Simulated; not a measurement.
# The vacancy V_O in MgO (Fm-3m) at charge +1

Wanted: the geometry of V_O at charge +1 in MgO (Fm-3m), and the states that it brings. We take a cell of 54 host atoms with 1 O taken out.

Method: plane-wave PAW DFT, r2SCAN; relaxation and single points of a defect supercell at fixed charge in a uniform background.

**1. The structure**

The cell holds 53 atoms: 27 Mg and 26 O. Cell: a = 8.919 Å, b = 8.919 Å, c = 8.919 Å, α = 60.0°, β = 60.0°, γ = 60.0°. It derives from MgO (space group Fm-3m). Nearest the centre at fractional (0.500, 0.500, 0.500): Mg46 at 2.10 Å, Mg50 at 2.10 Å, Mg34 at 2.10 Å, Mg28 at 2.10 Å, Mg44 at 2.10 Å, Mg32 at 2.10 Å, O26 at 2.97 Å, O24 at 2.97 Å. The cell carries charge +1.

Structure file:

```xyz
53
Lattice="0.0000 6.3066 6.3066 6.3066 0.0000 6.3066 6.3066 6.3066 0.0000" Properties=species:S:1:pos:R:3 pbc="T T T"
Mg    0.0000    0.0000    0.0000
O     2.1022    2.1022    2.1022
Mg    2.1022    2.1022    0.0000
O     4.2044    4.2044    2.1022
Mg    4.2044    4.2044    0.0000
O     6.3066    6.3066    2.1022
Mg    2.1022    0.0000    2.1022
O     4.2044    2.1022    4.2044
Mg    4.2044    2.1022    2.1022
O     6.3066    4.2044    4.2044
Mg    6.3066    4.2044    2.1022
O     8.4088    6.3066    4.2044
Mg    4.2044    0.0000    4.2044
O     6.3066    2.1022    6.3066
Mg    6.3066    2.1022    4.2044
O     8.4088    4.2044    6.3066
Mg    8.4088    4.2044    4.2044
O    10.5110    6.3066    6.3066
Mg    0.0000    2.1022    2.1022
O     2.1022    4.2044    4.2044
Mg    2.1022    4.2044    2.1022
O     4.2044    6.3066    4.2044
Mg    4.2044    6.3066    2.1022
O     6.3066    8.4088    4.2044
Mg    2.1022    2.1022    4.2044
O     4.2044    4.2044    6.3066
Mg    4.2044    4.2044    4.2044
Mg    6.3066    6.3066    4.2044
O     8.4088    8.4088    6.3066
Mg    4.2044    2.1022    6.3066
O     6.3066    4.2044    8.4088
Mg    6.3066    4.2044    6.3066
O     8.4088    6.3066    8.4088
Mg    8.4088    6.3066    6.3066
O    10.5110    8.4088    8.4088
Mg    0.0000    4.2044    4.2044
O     2.1022    6.3066    6.3066
Mg    2.1022    6.3066    4.2044
O     4.2044    8.4088    6.3066
Mg    4.2044    8.4088    4.2044
O     6.3066   10.5110    6.3066
Mg    2.1022    4.2044    6.3066
O     4.2044    6.3066    8.4088
Mg    4.2044    6.3066    6.3066
O     6.3066    8.4088    8.4088
Mg    6.3066    8.4088    6.3066
O     8.4088   10.5110    8.4088
Mg    4.2044    4.2044    8.4088
O     6.3066    6.3066   10.5110
Mg    6.3066    6.3066    8.4088
O     8.4088    8.4088   10.5110
Mg    8.4088    8.4088    8.4088
O    10.5110   10.5110   10.5110
```

Screening for the image-charge correction: ε∞ = 3.23, ε0 = 10.09, from a response run on this crystal (DFPT, PBEsol) at that run's own cell.

The cell's shortest repeat is 8.9 Å.

The total moment is held at 1 μB.

**2. Geometry, r2SCAN**

Each atom starts 0.05 Å or so off its site in a random direction: a symmetric start keeps its symmetry, and would miss off-centre moves and Jahn–Teller distortions. Forces are taken at one point at (¼, ¼, ¼). The cell holds 1 electron fewer than the neutral one, with a uniform background that keeps it neutral on the whole. The electron count is odd, so at least one spin is unpaired; this run locks the moment at 1 μB.

qp1_M1.relax/input.yaml

```yaml
crystal:
  lattice:
    - [0.0, 2.10219755, 2.10219755]
    - [2.10219755, 0.0, 2.10219755]
    - [2.10219755, 2.10219755, 0.0]
  atoms:
    - { symbol: Mg, position: [0.0, 0.0, 0.0] }
    - { symbol: O, position: [0.5, 0.5, 0.5] }
  supercell: [3, 3, 3]
  defects: [{ vacancy: 27 }]
total_charge: 1
basis:
  ecutwfc: 500
  xc_grid: 2
hamiltonian:
  xc: r2scan
kpoints:
  mp_grid: { grid: [1, 1, 1], shift: [0.25, 0.25, 0.25] }
magnetization:
  spin_polarized: true
  initial_magnetization: 1
  spin_locking: { lock_magnetization: hard }
scf:
  occupations: { method: fixed }
  max_iter: 60
output:
  forces: true
  charged_corrections: { epsilon: 3.23, static_epsilon: 10.09 }
relax:
  f_tol: 0.02
  max_steps: 80
  random_displacement: { amplitude: 0.05, seed: 4054 }
checkpoint:
  write: "../qp1_M1.relax.run"
  compress: false
  write_wavefunctions: true
  write_every: 100000
```

The run is started by

```console
dft run input.yaml --threads 4 --pin off --max-ram 7536MiB --backend cpu --events-out ev --progress --plain --runs-dir out
```

Numbers of over 12 decimals in the logs are rounded to 6 here.

What it wrote:

```text
[... repeated set-up lines and file paths are left out, and long positions are rounded to six places ...]
Warning: This run holds its total moment fixed (magnetization.spin_locking.lock_magnetization: hard) and mixes its density by anderson or broyden (scf.mixing.algorithm, typed or taken by auto). [...]
Engine: dft, aarch64-unknown-linux-gnu
Pseudopotentials: kind: paw
Pseudopotential: Mg, paw, valence charge 10, recommended cutoff 500 eV (meta_gga), Mg.paw
Pseudopotential: O, paw, valence charge 6, recommended cutoff 500 eV (meta_gga), O.paw
Functional definition: r2SCAN
  parameter k0 = 0.174
  parameter k1 = 0.065
  parameter a1 = 4.9479
  exchange = r2scan_x(k0 = k0, k1 = k1, a1 = a1)
  correlation = r2scan_c
Crystal: 53 atoms, lattice volume = 501.666 Å³
Basis set: ecut = 500 eV, 12675 PW (Γ), exchange–correlation on 144×144×144 points (8 copies of the dense FFT grid, shifted against one another)
Bands: 266, of which v1, the nominal top of the filled ones, is band 213 counted from 1 (212 counted from 0)
Symmetry: 1 space group operations
k-points: 1
Non-local potential: Mg, projectors of the file, l = 0: 3, l = 1: 2, l = 2: 1
Non-local potential: O, projectors of the file, l = 0: 2, l = 1: 2, l = 2: 1
PAW form: soft (Blöchl's): semilocal exchange-correlation on the pseudo side does not see the compensation charge
PAW frozen core: Mg, regenerated for the run's functional (the file was generated under x = pbe(κ = 0.804, μ = 0.219515), c = pbe(β = 0.066725))
PAW frozen core: O, regenerated for the run's functional (the file was generated under x = pbe(κ = 0.804, μ = 0.219515), c = pbe(β = 0.066725))
PAW one-centre angular grid: Mg, 302 points (default); XC on 224 Gauss nodes
PAW one-centre angular grid: O, 302 points (default); XC on 160 Gauss nodes
Initial density: superposition of atomic densities (chi_scale 0.1, normalization cell, long waves kept (reshape's long-wave potential 0.30 eV rms))
Starting moments: Σ|m| = 1 μB on 53 of 53 sites
Initial wavefunctions: pseudopotential atomic-orbital guess
Functional: x = r2scan, c = r2scan; τ floored in thin density (d = 2e-4 eV/Å³)
SCF iter   1: F=—  HF=-66881.210962 eV  |F-HF|=—  |Δ(HF+E_count)|=         —  Δρ=4.41e-2 (↑4.02e-2 ↓4.41e-2)  dr2=1.88e1  dr2_τ=4.89e-1  dr2_m=8.00e-2  M=1.000 μB ∫|m|=1.051 μB  β_m=1.20  ethr=3.10e-3  ⟨swp⟩=5.0  Hψ=1492  notcnv=0  defer=100
preconditioner: auto → Resta (q_TF=auto, 2.654 Å⁻¹)  ε∞=3.0  [insulator: Δε(μ)=1.684 eV  Ē_g=16.834 eV  n_scr=168 (ndim 8)  ℏωp=24.0 eV  f_vac=0.000  ε∞_Penn≈3.0]
spin=Collinear: Resta preconditioning applied to the charge; magnetization (m = ρ↑ − ρ↓) channel mixes plain (no charge-response kernel on spin).
SCF iter   2: F=—  HF=-66886.507774 eV  |F-HF|=—  |Δ(HF+E_count)|=    5.30e0  Δρ=2.97e-2 (↑2.97e-2 ↓2.90e-2)  dr2=9.77e0  dr2_τ=9.48e-2  dr2_m=1.98e-3  M=1.000 μB ∫|m|=1.122 μB  β_m=1.20  ethr=3.10e-3  ⟨swp⟩=4.0  Hψ=1004  notcnv=0  defer=99  κ⁻¹=1.0e0(r=1)
SCF iter   3: F=—  HF=-66889.466227 eV  |F-HF|=—  |Δ(HF+E_count)|=    2.96e0  Δρ=9.74e-3 (↑8.79e-3 ↓9.74e-3)  dr2=1.05e0  dr2_τ=3.02e-2  dr2_m=8.39e-3  M=1.000 μB ∫|m|=1.090 μB  β_m=1.20  ethr=2.30e-3  ⟨swp⟩=2.0  Hψ=881  notcnv=0  defer=101  κ⁻¹=9.9e-2(r=2)
SCF iter   4: F=—  HF=-66890.346532 eV  |F-HF|=—  |Δ(HF+E_count)|=   8.80e-1  Δρ=4.60e-3 (↑4.29e-3 ↓4.60e-3)  dr2=1.54e-1  dr2_τ=3.65e-3  dr2_m=1.28e-3  M=1.000 μB ∫|m|=1.086 μB  β_m=1.20  ethr=2.48e-4  ⟨swp⟩=3.0  Hψ=817  notcnv=0  defer=103  κ⁻¹=8.7e-3(r=3)
SCF iter   5: F=—  HF=-66890.410545 eV  |F-HF|=—  |Δ(HF+E_count)|=   6.40e-2  Δρ=2.04e-3 (↑2.04e-3 ↓1.70e-3)  dr2=3.12e-2  dr2_τ=5.18e-4  dr2_m=9.20e-4  M=1.000 μB ∫|m|=1.081 μB  β_m=1.20  ethr=3.62e-5  ⟨swp⟩=2.5  Hψ=864  notcnv=0  defer=103  κ⁻¹=3.9e-3(r=4)
SCF iter   6: F=—  HF=-66890.432367 eV  |F-HF|=—  |Δ(HF+E_count)|=   2.18e-2  Δρ=5.47e-4 (↑5.30e-4 ↓5.47e-4)  dr2=2.33e-3  dr2_τ=7.89e-5  dr2_m=3.10e-5  M=1.000 μB ∫|m|=1.080 μB  β_m=1.20  ethr=7.34e-6  ⟨swp⟩=3.0  Hψ=866  notcnv=0  defer=103  κ⁻¹=3.0e-4(r=5)
SCF iter   7: F=—  HF=-66890.437154 eV  |F-HF|=—  |Δ(HF+E_count)|=   4.79e-3  Δρ=3.17e-4 (↑3.17e-4 ↓3.10e-4)  dr2=6.22e-4  dr2_τ=2.91e-5  dr2_m=4.86e-6  M=1.000 μB ∫|m|=1.082 μB  β_m=1.20  ethr=5.49e-7  ⟨swp⟩=2.5  Hψ=694  notcnv=0  defer=103  κ⁻¹=5.8e-5(r=6)
SCF iter   8: F=—  HF=-66890.439028 eV  |F-HF|=—  |Δ(HF+E_count)|=   1.87e-3  Δρ=1.24e-4 (↑1.22e-4 ↓1.24e-4)  dr2=1.04e-4  dr2_τ=4.88e-6  dr2_m=1.04e-6  M=1.000 μB ∫|m|=1.082 μB  β_m=1.20  ethr=1.46e-7  ⟨swp⟩=2.0  Hψ=863  notcnv=0  defer=103  κ⁻¹=6.6e-6(r=7)
SCF iter   9: F=—  HF=-66890.439295 eV  |F-HF|=—  |Δ(HF+E_count)|=   2.67e-4  Δρ=3.35e-5 (↑3.31e-5 ↓3.35e-5)  dr2=9.96e-6  dr2_τ=3.12e-7  dr2_m=3.10e-7  M=1.000 μB ∫|m|=1.082 μB  β_m=1.20  ethr=2.45e-8  ⟨swp⟩=2.0  Hψ=861  notcnv=0  defer=103  κ⁻¹=1.3e-6(r=8)
SCF iter  10: F=—  HF=-66890.439313 eV  |F-HF|=—  |Δ(HF+E_count)|=   1.88e-5  Δρ=1.77e-5 (↑1.72e-5 ↓1.77e-5)  dr2=2.09e-6  dr2_τ=7.69e-8  dr2_m=5.67e-8  M=1.000 μB ∫|m|=1.082 μB  β_m=1.20  ethr=2.34e-9  ⟨swp⟩=3.5  Hψ=1388  notcnv=0  κ⁻¹=2.6e-7(r=8)
SCF iter  11: F=-66890.439318 eV  HF=-66890.439317 eV  |F-HF|=1.09e-6  |Δ(HF+E_count)|=   3.59e-6  Δρ=1.01e-5 (↑1.01e-5 ↓9.95e-6)  dr2=6.34e-7  dr2_τ=2.93e-8  dr2_m=3.46e-9  M=1.000 μB ∫|m|=1.082 μB  ethr=4.91e-10  ⟨swp⟩=3.0  Hψ=1082  notcnv=0
SCF 1 converged in 11 iterations: F = -66890.439318 eV  dr2 = 6.34e-7
  greatest PAW one-centre occupation: 1.000 electrons in one spin orbital (limit 2), on the Mg atom at site 26 (counted from 0), in its partial waves of l = 0
relax step   1: F+E_penalty+E_count = -66890.43931802 eV  Δ(F+E_penalty+E_count) = +0.000e0 eV  max|allowed force component| = 1.585e0 eV/Å  Δτ_max = 0.0000 Å  (11 SCF iters, dr2 threshold 1.00e-5 eV, accepted)
[... the SCF cycles and remarks between the steps are left out from here to the last step ...]
relax step   2: F+E_penalty+E_count = -66891.47970593 eV  Δ(F+E_penalty+E_count) = -1.040e0 eV  max|allowed force component| = 6.019e-1 eV/Å  Δτ_max = 0.0997 Å  (7 SCF iters, dr2 threshold 1.00e-4 eV, accepted)
relax step   3: F+E_penalty+E_count = -66891.75938640 eV  Δ(F+E_penalty+E_count) = -2.797e-1 eV  max|allowed force component| = 1.492e-2 eV/Å  Δτ_max = 0.0459 Å  (7 SCF iters, dr2 threshold 2.26e-5 eV, accepted)
iter 1 solved again at ethr=8.63e-10 eV; its pass at ethr=3.10e-3 eV (dr2=3.67e-6 eV) is discarded
SCF iter   1: F=—  HF=-66891.759382 eV  |F-HF|=—  |Δ(HF+E_count)|=         —  Δρ=2.02e-5 (↑2.02e-5 ↓1.87e-5)  dr2=3.67e-6  dr2_τ=1.37e-7  dr2_m=8.06e-8  M=1.000 μB ∫|m|=1.069 μB  β_m=1.20  ethr=8.63e-10  ⟨swp⟩=1.0  Hψ=1337  notcnv=0  defer=98
SCF iter   2: F=—  HF=-66891.759384 eV  |F-HF|=—  |Δ(HF+E_count)|=   2.19e-6  Δρ=1.43e-5 (↑1.38e-5 ↓1.43e-5)  dr2=2.06e-6  dr2_τ=6.20e-8  dr2_m=3.95e-9  M=1.000 μB ∫|m|=1.069 μB  β_m=1.20  ethr=8.63e-10  ⟨swp⟩=2.0  Hψ=513  notcnv=0  defer=98  κ⁻¹=1.0e0(r=1)
SCF iter   3: F=—  HF=-66891.759387 eV  |F-HF|=—  |Δ(HF+E_count)|=   2.29e-6  Δρ=5.81e-6 (↑5.81e-6 ↓5.43e-6)  dr2=3.76e-7  dr2_τ=8.50e-9  dr2_m=1.70e-8  M=1.000 μB ∫|m|=1.069 μB  β_m=1.20  ethr=4.85e-10  ⟨swp⟩=2.0  Hψ=719  notcnv=0  defer=98  κ⁻¹=1.5e-1(r=2)
SCF iter   4: F=—  HF=-66891.759387 eV  |F-HF|=—  |Δ(HF+E_count)|=   4.54e-7  Δρ=2.23e-6 (↑2.23e-6 ↓1.91e-6)  dr2=6.12e-8  dr2_τ=7.24e-10  dr2_m=1.21e-9  M=1.000 μB ∫|m|=1.069 μB  β_m=1.20  ethr=2.35e-11  ⟨swp⟩=2.0  Hψ=1730  notcnv=0  κ⁻¹=4.0e-2(r=3)
SCF iter   5: F=-66891.759387 eV  HF=-66891.759387 eV  |F-HF|=3.33e-9  |Δ(HF+E_count)|=   1.98e-8  Δρ=1.26e-6 (↑1.19e-6 ↓1.26e-6)  dr2=1.53e-8  dr2_τ=2.73e-10  dr2_m=4.05e-11  M=1.000 μB ∫|m|=1.069 μB  ethr=1.44e-11  ⟨swp⟩=3.0  Hψ=1105  notcnv=0
SCF 4 converged in 5 iterations: F = -66891.759387 eV  dr2 = 1.53e-8
relax step   4: F+E_penalty+E_count = -66891.75938721 eV  Δ(F+E_penalty+E_count) = -8.128e-7 eV  max|allowed force component| = 1.498e-2 eV/Å  Δτ_max = 0.0000 Å  (5 SCF iters, accepted)
NSCF: frozen V_eff on 1 k-points
the band table was solved once a step of the walk had ended and its energy, with any forces and stress, was formed, with the checks that follow a solve (2172 applications of the Hamiltonian). They found nothing against the state; [...]
iter 1 solved again at ethr=3.59e-12 eV; its pass at ethr=3.10e-3 eV (dr2=1.53e-8 eV) is discarded
SCF iter   1: F=—  HF=-66891.759387 eV  |F-HF|=—  |Δ(HF+E_count)|=         —  Δρ=1.26e-6 (↑1.19e-6 ↓1.26e-6)  dr2=1.53e-8  dr2_τ=2.72e-10  dr2_m=4.01e-11  M=1.000 μB ∫|m|=1.069 μB  β_m=1.20  ethr=3.59e-12  ⟨swp⟩=1.0  Hψ=1476  notcnv=0
SCF iter   2: F=-66891.759387 eV  HF=-66891.759387 eV  |F-HF|=2.33e-9  |Δ(HF+E_count)|=   2.26e-9  Δρ=8.82e-7 (↑8.82e-7 ↓8.67e-7)  dr2=8.39e-9  dr2_τ=1.41e-10  dr2_m=1.76e-12  M=1.000 μB ∫|m|=1.069 μB  ethr=3.59e-12  ⟨swp⟩=2.0  Hψ=965  notcnv=0
SCF 5 converged in 2 iterations: F = -66891.759387 eV  dr2 = 8.39e-9
NSCF: frozen V_eff on 1 k-points
the band table was solved once a step of the walk had ended and its energy, with any forces and stress, was formed, with the checks that follow a solve (1564 applications of the Hamiltonian). They found nothing against the state; [...]
SCF converged after 2 iterations
Stability not checked: this state was not tested for a lower state beside it, because the mixer in use, unlike msr1, does not test its closes by its own steps (another_mixer; see scf.mixing.algorithm and scf.lower_state_search)
Magnetization: 1.0000 μB (213.0000 up, 212.0000 down)
Absolute magnetization: 1.0677 μB (∫|ρ↑−ρ↓|, with the PAW one-centre terms)
Spin contamination: 0.0021 ħ² per cell (⟨S²⟩ above its minimum at these occupations)
Per-site moments (μB) at R_I (Å): [(2.06266660897387e-5, 0.861475), (0.000398721, 0.866113), (0.000909576, 0.865818), [... 50 left out ...]
Free energy (F): -66891.759387 eV
Harris-Foulkes:  -66891.759387 eV  (|F-HF|=2.33e-9)
Internal energy: -66891.759387 eV  (E = F + TS)
E sigma→0 (E₀):  -66891.759387 eV
Fermi energy:    9.487664 (↑ 9.487664, ↓ 7.580676) eV
--- Per-component energies (eV) ---
  E_band       = -8459.807630
  E_kinetic    = 6743.318663
  E_local      = -43780.043003  (includes V_loc(G=0)·N_el)
  E_nonlocal   = 3800.216054
  E_hartree    = 15269.744626
  E_xc         = -2704.657647
  E_vxc        = -3903.837984  (∫ρ·V_xc dr)
  E_paw        = -12152.035022  (= ΣΔE_a)
  E_vpaw       = -2111.654155  (= ΣTr[D̂ρ^β])
  E_aug_tail   = 0.026924  (compensation charges beyond the density's cutoff)
  E_vtau       = 252.676914  (kinetic-family band-sum trace: ∫τ·v_τ [+ j·A + Jᵃ·Aᵃ] dr)
  E_ewald      = -34066.791898
  E_core_change = -1.538084  (= ΣΔE_core)
  E_smearing   = -0.000000  (= −TS)
  E_closure    = -0.000000  (closes the sum)
  E_deformation_potential = 18.255340  (in the stress; not in F)
  Σ components = -66891.759387   (vs F -66891.759387, Δ=0.00e0)
--- Forces (eV/Å), atoms counted from 1 ---
  atom   1  Mg    -0.00495984     0.00900933     0.00045470
  atom   2  O      0.00391086    -0.00225314     0.00094069
  [... 9 atoms left out ...]
  atom  12  O      0.00681996    -0.00219815    -0.00119505
  [... 3 atoms left out ...]
  atom  16  O      0.00969672    -0.01040707    -0.00002846
  [... 11 atoms left out ...]
  atom  28  Mg    -0.00107213    -0.01056401    -0.01204359
  atom  29  O      0.00279350     0.00627372    -0.00045970
  [... 1 atom left out ...]
  atom  31  O     -0.00070099    -0.01471351     0.00668298
  atom  32  Mg     0.00188288    -0.00293603     0.00336294
  [... 1 atom left out ...]
  atom  34  Mg     0.00207673    -0.00158841     0.00883463
  [... 9 atoms left out ...]
  atom  44  Mg    -0.01074591    -0.00394793     0.00223966
  [... 1 atom left out ...]
  atom  46  Mg     0.00402238     0.01304656     0.00613779
  [... 3 atoms left out ...]
  atom  50  Mg    -0.00030660     0.00010105     0.00401237
  [... 3 atoms left out ...]
  max |Σ_I F_I| component: 1.71e-2 eV/Å
--- Charged-cell corrections in eV (Makov–Payne, q = +1.000 e, ε = 10.090) ---
  F (periodic)     = -66891.759387  (uncorrected; the corrections below are reported, never added to it)
  E_corr1          = +0.259377  (monopole, q²α_M/2εL)
  F Makov-Payne    = -66891.500010  (F + E_corr1; no measured alignment; for a localised charge, not one spread in a band: unchecked)
  no potential alignment in this run, which stands beside a crystal: run the host's input off dft write-host-input, and read the two finished runs by dft place-levels (neither reads a slab, a wire or a sheet, whose cell leaves a vacuum)
--- Band table (eV) ---
  k-point 0 ↑: bands = ["-67.4105", "-67.4094", "-67.4086", "-67.4067", [... 258 left out ...] "21.0777", "21.2775", "21.2780", "21.3726"]
  k-point 0 ↓: bands = ["-67.4033", "-67.4023", "-67.4015", "-67.3996", [... 258 left out ...] "21.1008", "21.2907", "21.2912", "21.3917"]
--- Relaxed structure (4 steps of the walk, 4 accepted, 0 SCFs on fresh bases) ---
  F+E_penalty+E_count = -66891.75938721 eV   max|allowed force component| = 1.498e-2 eV/Å
  atoms:
    - { symbol: Mg, position: [-0.000218, -2.6198763602928754e-5, -0.000247] }
    - { symbol: O, position: [0.166432, 0.166237, 0.166309] }
    [... 9 atoms left out ...]
    - { symbol: O, position: [0.169274, 0.499762, 0.830499] }
    [... 3 atoms left out ...]
    - { symbol: O, position: [0.169389, 0.830326, 0.499846] }
    [... 11 atoms left out ...]
    - { symbol: Mg, position: [0.325358, 0.325220, 0.674386] }
    - { symbol: O, position: [0.499900, 0.499894, 0.830338] }
    [... 1 atom left out ...]
    - { symbol: O, position: [0.499936, 0.830341, 0.169312] }
    - { symbol: Mg, position: [0.325219, 0.674384, 0.325167] }
    [... 1 atom left out ...]
    - { symbol: Mg, position: [0.325244, 0.674393, 0.674594] }
    [... 9 atoms left out ...]
    - { symbol: Mg, position: [0.674382, 0.325236, 0.325272] }
    [... 1 atom left out ...]
    - { symbol: Mg, position: [0.674474, 0.325330, 0.674346] }
    [... 3 atoms left out ...]
    - { symbol: Mg, position: [0.674507, 0.674472, 0.325293] }
    [... 3 atoms left out ...]
```

The job ended after 3.1 min (4 threads of Arm Neoverse N1, shared host; peak memory 2.4 GiB; 12 min of CPU time).

Relaxation path:

```
step  energy less that of the first step (eV)  largest force component (eV/Å)
   1                                   0.0000                          1.5848
   2                                  -1.0404                          0.6019
   3                                  -1.3201                          0.0149
   4                                  -1.3201                          0.0150
```

The atoms that moved most (Å, from the sites as typed, ahead of the random displacement, the mean shift of all atoms taken out):

```
atom      dx      dy      dz  length
Mg34   0.101   0.001  -0.001   0.101
Mg32  -0.001  -0.101  -0.001   0.101
Mg50   0.001   0.001   0.100   0.100
Mg28   0.000   0.000  -0.100   0.100
Mg44  -0.100   0.000  -0.001   0.100
Mg46   0.000   0.100   0.000   0.100
 O16  -0.018   0.018   0.000   0.025
 O31   0.000   0.018  -0.018   0.025
```

The largest force component ends at 0.0150 eV/Å, within the tolerance of 0.02 eV/Å. The energy fell by 1.32 eV, counted from the randomly displaced start.

Neighbours of the ideal centre at the end:

```
atom  distance (Å)
Mg46         2.200
Mg50         2.201
Mg34         2.201
Mg28         2.204
Mg44         2.204
Mg32         2.205
 O29         2.945
 O33         2.946
 O45         2.946
 O16         2.947
 O31         2.948
 O24         2.948
 O43         2.949
 O12         2.949
 O39         2.949
 O10         2.950
```

(Part 1 of 2 ends here.)

[Logs are printed without paths, hosts, clocks, repeated set-up lines and the standing remarks that a program may print on its own settings, such as how far it seeks lower states.]

[Hosts, paths, dates, database ids (printed as entryN), source tags and the programs' standing remarks are cut or masked in the printed files.]

[A defect's name tells the site on which it was built; relaxed atoms can leave that site.]

[For some hosts the program warned that the k-mesh of the response run may be too coarse for force constants and the static dielectric constant; such warnings are not shown here.]
